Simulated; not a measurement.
**Polarisability and absorbance of two-dimensional InS (model structure)**

Aim: how much light one layer of InS (model structure) absorbs, and at which energies. The structure is a model built here, which may or may not match a known phase.

Main program and level: unnamed code; DFT, PBE, plane-wave PAW, default files, scalar-relativistic, independent-particle optical response without local fields.

This is a report of a sequence of runs, with most program output left out.

### 1. Starting point

The cell holds 4 atoms: 2 In and 2 S. Cell: a = 3.869 Å, b = 6.702 Å, c = 33.837 Å, α = 90.0°, β = 90.0°, γ = 30.0°. All Ga replaced by In in a single layer of GaS. Vacuum lies along c. The height across the vacuum is the one that the program set for its solve, not the one typed.

Coordinates:

```cif
data_structure
_symmetry_space_group_name_H-M 'P 1'
_symmetry_Int_Tables_number 1
_cell_length_a 3.8693
_cell_length_b 6.7018
_cell_length_c 33.8374
_cell_angle_alpha 90.000
_cell_angle_beta 90.000
_cell_angle_gamma 30.000
_cell_volume 438.72
loop_
_atom_site_label
_atom_site_type_symbol
_atom_site_fract_x
_atom_site_fract_y
_atom_site_fract_z
_atom_site_occupancy
In1 In 0.00000 0.00000 0.34469 1
In2 In 0.00000 0.00000 0.26558 1
S3 S 0.00000 0.66667 0.37929 1
S4 S 0.00000 0.66667 0.23098 1
```

### 2. Relaxation

The structure was built or cut out here, so it is relaxed before any spectrum is computed.

This step: DFT, PBE, plane-wave PAW, default files, scalar-relativistic, relaxation.

input.yaml

```yaml
crystal:
  lattice:
    - [3.86927313, 0.0, 0.0]
    - [5.80390969, 3.35088882, 0.0]
    - [0.0, 0.0, 20.65]
  atoms:
    - { symbol: In, position: [0.0, 0.0, 0.56480998] }
    - { symbol: In, position: [0.0, 0.0, 0.43519002] }
    - { symbol: S, position: [0.0, 0.66666667, 0.6215187] }
    - { symbol: S, position: [0.0, 0.66666667, 0.3784813] }
  periodic: [true, true, false]
kpoints:
  mp_grid: { grid: [13, 13, 1] }
scf:
  occupations: { method: fermi_dirac, width: 0.05 }
hamiltonian:
  xc: pbe
  pseudopotentials: { kind: paw }
output:
  forces: true
  stress: true
relax:
  f_tol: 0.02
  max_steps: 50
  cell: {}
```

Run with:

```console
dft run input.yaml --threads 4 --pin off --max-ram 8192MiB --backend cpu --events-out ev --progress --plain --runs-dir out
```

The job ended after 23 s (4 threads of Intel Xeon 6975P-C (Granite Rapids), shared host; peak memory 0.84 GiB; 78 s of CPU time).

With the open boundary the program solves in a cell lengthened to 33.8 Å along the normal; volumes below are of that cell.

Step by step:

```
step  energy less that of the first step (eV)  largest force component (eV/Å)  volume (Å³)
   1                                   0.0000                          0.6285       438.72
   2                                  -0.0135                          0.5579       445.69
   3                                  -0.0764                          0.2137       447.87
   4                                  -0.0820                          0.0322       451.61
   5                                  -0.0821                          0.0372       451.50
   6                                  -0.0823                          0.0022       451.07
  7*                                  -0.0829                          0.0021       451.07
```

Relaxation steps marked * repeat the geometry before them on a plane-wave basis chosen anew for their cell, so energy and pressure can jump there.

The run keeps the 12 symmetry operations that it works with, so distortions that break them were not tested.

```
cell as run  before  after  change
      a (Å)   3.869  3.923  +1.4 %
      b (Å)   6.702  6.795  +1.4 %
```

The atoms that moved most (Å, along periodic axes as changes of fractional coordinates times the final cell, across vacuum about the mean position):

```
atom     dx     dy      dz  length
  S4  0.000  0.000  -0.079   0.079
  S3  0.000  0.000   0.079   0.079
 In1  0.000  0.000   0.075   0.075
 In2  0.000  0.000  -0.075   0.075
```

The relaxed structure:

```xyz
4
Lattice="3.9233 0.0000 0.0000 5.8850 3.3977 0.0000 0.0000 0.0000 33.8374" Properties=species:S:1:pos:R:3
In    0.0000    0.0000   11.7386
In    0.0000    0.0000    8.9114
S     3.9233    2.2651   12.9138
S     3.9233    2.2651    7.7362
```

The relaxation ends with a largest force component of 0.0021 eV/Å.

### 3. Ground state and bands

First the ground state: is it a metal or has it a gap?

This step: DFT, PBE, plane-wave PAW, default files, scalar-relativistic, ground state.

The cell differs from the one that the last finished run ended in (c 33.837 → 20.180 Å).

input.yaml

```yaml
crystal:
  lattice:
    - [3.9233446227, 2.9e-09, 0.0]
    - [5.8850169315, 3.3977161154, 0.0]
    - [0.0, 0.0, 20.18]
  atoms:
    - { symbol: In, position: [0.0, 0.0, 0.5700517149] }
    - { symbol: In, position: [0.0, 0.0, 0.4299482851] }
    - { symbol: S, position: [0.0, 0.6666666667, 0.6282851258] }
    - { symbol: S, position: [0.0, 0.6666666667, 0.3717148742] }
kpoints:
  mp_grid: { grid: [13, 13, 1] }
  band_path:
    path:
      - [0.0, 0.0, 0.0]
      - [0.0, -0.5, 0.0]
      - [0.33333333, 0.0, 0.0]
      - [0.0, 0.0, 0.0]
    npoints: 20
scf:
  occupations: { method: fermi_dirac, width: 0.05 }
  n_extra_bands: 8
hamiltonian:
  xc: pbe
  pseudopotentials: { kind: paw }
output:
  forces: true
  stress: true
  populations: true
  write_bands: true
```

The job ended after 5.1 s (4 threads; peak memory 0.71 GiB).

This step gave:

* free energy: -13001.9446 eV
* Fermi energy: -0.6779 eV
* gap by band count: 1.648 eV
* electrons: 38
* symmetry operations: 12
* gap on the path: 1.644 eV
* least direct gap on the path: 1.731 eV

There is a gap, 1.64 eV on the path, so no carriers' term is needed.

The electronic bands at the labelled points (eV, zero at the Fermi level; v1 is the highest filled band, c1 the lowest empty one):

```
  point     v4     v3     v2     v1    c1    c2    c3    c4
      Γ  -1.75  -1.69  -1.69  -0.99  0.74  2.17  4.53  4.53
halfway  -2.74  -2.27  -2.15  -0.97  1.91  2.29  4.11  4.17
      M  -2.71  -2.56  -2.52  -1.71  1.48  1.70  3.50  3.94
halfway  -3.31  -2.89  -2.37  -1.71  1.85  2.18  3.75  4.09
      K  -3.87  -2.69  -2.30  -1.80  1.84  2.47  3.34  4.40
halfway  -2.74  -2.68  -2.54  -1.01  2.19  2.62  3.79  4.50
      Γ  -1.75  -1.69  -1.69  -0.99  0.74  2.17  4.53  4.53
```

### 4. Spectrum

With the density converged, the vertical transitions are summed over the zone.

This step: DFT, PBE, plane-wave PAW, default files, scalar-relativistic, independent-particle optical response without local fields.

input.yaml, the sections that differ from step 3:

```yaml
kpoints:
  mp_grid: { grid: [13, 13, 1] }
scf:
  occupations: { method: fixed }
output:
  optics:
    e_range: [0, 12]
    de: 0.05
    sigma: 0.15
    nscf_kmesh: { grid: [24, 24, 1] }
    bands: { spectra_wanted_up_to: 12 }
# crystal, hamiltonian: as in step 3
```

The job ended after 50 s (4 threads; peak memory 1.6 GiB; 2.9 min of CPU time).

Read-outs, printed or worked out from the files:

* static polarisability along x: 4.200 Å
* onset (0.5 % absorbance, or the direct gap if higher): 2.327 eV
* strongest absorbance peak: 4.755 eV
* peak absorbance: 24.89 %
* least direct gap on the mesh: 1.731 eV
* bands summed: 59
* spectra valid up to: 17.13 eV
* program's estimate of the k-sum error in Im epsilon: 0.56 %
* electrons in the f-sum: 19.64

The absorbance of the free sheet, E ∥ x or y has structure finer than the step of the table below, so its rows give means over 0.5 eV, whole bins alone (the curve runs from 0 to 12 eV). Peaks (eV: height): 3.55: 12.9, 4.75: 24.9, 6.75: 21.9, 9.50: 9.61.

Absorbance of the free sheet, E ∥ x or y against photon energy; means over each step:

```
photon energy (eV)  absorbance of the free sheet, E ∥ x or y (%)
               1.5                                             0
               2.0                                        0.0127
               2.5                                          1.73
               3.0                                          5.45
               3.5                                          10.4
               4.0                                          10.1
               4.5                                          23.5
               5.0                                          19.9
               5.5                                          12.8
               6.0                                          13.2
               6.5                                          18.4
               7.0                                          15.6
               7.5                                          11.6
               8.0                                          10.4
               8.5                                          7.68
               9.0                                          5.81
               9.5                                          8.54
              10.0                                          7.79
              10.5                                          5.45
              11.0                                          4.73
              11.5                                          3.94
```

The Im polarisability per area, E ∥ x or y has structure finer than the step of the table below, so its rows give means over 0.5 eV, whole bins alone (the curve runs from 0 to 12 eV). Peaks (eV: height): 3.55: 6.59, 4.35: 12.0, 6.70: 6.70.

Im polarisability per area, E ∥ x or y against photon energy; means over each step:

```
photon energy (eV)  Im polarisability per area, E ∥ x or y (Å)
               1.5                                           0
               2.0                                     0.00903
               2.5                                        1.09
               3.0                                        3.01
               3.5                                        5.28
               4.0                                        4.58
               4.5                                        11.0
               5.0                                        8.11
               5.5                                        4.24
               6.0                                        4.01
               6.5                                        5.51
               7.0                                        4.27
               7.5                                        2.79
               8.0                                        2.29
               8.5                                        1.55
               9.0                                        1.08
               9.5                                        1.55
              10.0                                        1.33
              10.5                                       0.869
              11.0                                       0.712
              11.5                                       0.562
```

Re polarisability per area, E ∥ x or y against photon energy:

```
photon energy (eV)  Re polarisability per area, E ∥ x or y (Å)
               0.0                                         4.2
               0.5                                        4.25
               1.0                                        4.42
               1.5                                        4.77
               2.0                                        5.46
               2.5                                        6.94
               3.0                                        7.84
               3.5                                        6.33
               4.0                                        8.28
               4.5                                        2.91
               5.0                                       -2.93
               5.5                                       -1.12
               6.0                                       0.907
               6.5                                      -0.225
               7.0                                       -3.21
               7.5                                       -2.66
               8.0                                       -2.15
               8.5                                       -2.24
               9.0                                       -1.48
               9.5                                       -1.25
              10.0                                       -1.49
              10.5                                       -1.58
              11.0                                       -1.34
              11.5                                       -1.22
              12.0                                       -1.10
```

### 5. Static response with local fields

A static field by perturbation theory: the induced potential is included, and the Born charges come with it.

This step: DFT, PBE, plane-wave PAW, default files, scalar-relativistic, static field response by perturbation theory with local fields.

input.yaml, the sections that differ from step 4:

```yaml
crystal:
  lattice:
    - [3.9233446227, 2.9e-09, 0.0]
    - [5.8850169315, 3.3977161154, 0.0]
    - [0.0, 0.0, 20.18]
  atoms:
    - { symbol: In, position: [0.0, 0.0, 0.5700517149] }
    - { symbol: In, position: [0.0, 0.0, 0.4299482851] }
    - { symbol: S, position: [0.0, 0.6666666667, 0.6282851258] }
    - { symbol: S, position: [0.0, 0.6666666667, 0.3717148742] }
  periodic: [true, true, false]
dielectric: {}
# kpoints, scf, hamiltonian: as in step 4
# output: removed
```

Run time: 3.1 min. Hardware: 4 threads; peak memory 3.1 GiB; 6.4 min of CPU time.

Numbers from this step:

| Property | Result |
| --- | --- |
| static polarisability along x | 3.824 Å |

Polarisability per area with local fields (Å):

```
3.82 0.00 0.00
0.00 3.82 0.00
0.00 0.00 0.54
```

Diagonal elements. Born, by row:

```
atom  Z*xx (e)  Z*yy (e)  Z*zz (e)
 In1     2.468     2.468      0.21
 In2     2.468     2.468      0.21
  S3    -2.468    -2.468     -0.21
  S4    -2.468    -2.468     -0.21
```

The principal values of the polarisability per area with local fields are 0.54, 3.82 and 3.82 Å.

### 6. Summary of results

```yaml
gap_on_the_path: 1.64 eV
least_direct_gap_on_the_path: 1.73 eV
static_polarisability_along_x: 4.20 Å
onset_0p5_absorbance_or_the_direct_gap_if_higher: 2.33 eV
strongest_absorbance_peak: 4.76 eV
peak_absorbance: 24.9 %
static_polarisability_along_x_static_response_with_local_fields: 3.82 Å
```

What this shows: At this level (PBE, independent particles) the InS sheet has a static in-plane polarisability of 4.20 Å (3.82 Å with local fields) and absorbs 0.1 % of green light at normal incidence. The gap is indirect (1.64 eV), so absorption without phonons can begin only at the direct gap of 1.73 eV. The absorbance passes 0.5 % only at 2.33 eV, 0.60 eV above the least direct gap: the lowest transitions are weak or forbidden for this polarisation, or few states take part. In the base run the highest peak of the absorbance is 24.9 % of normally incident light, at 4.76 eV (E ∥ x, up to 12 eV). With local fields and the functional's kernel the static response is 3.82 against 4.20 for independent particles (-9 %). In the base spectrum excitons and phonon-assisted transitions are missing, and so are local fields; PBE gaps are as a rule too small, which pulls the onset down and the polarisability up. In the base run ε includes the program's bounded estimate of what the bands above those summed add. Spin-orbit coupling is left out although heavy atoms are present. In the base run the cell is 20.2 Å high, and the in-plane polarisability is (ε − 1) times that height over 4π; a run in another cell uses its own height. Besides steps told in other documents, this task had 1 step that the program refused or didn't finish; those not told in a step above aren't shown.

[Logs are printed without paths, hosts, clocks, repeated set-up lines and the standing remarks that a program may print on its own settings, such as how far it seeks lower states.]

[Hosts, paths, dates, database ids (printed as entryN), source tags and the programs' standing remarks are cut or masked in the printed files.]
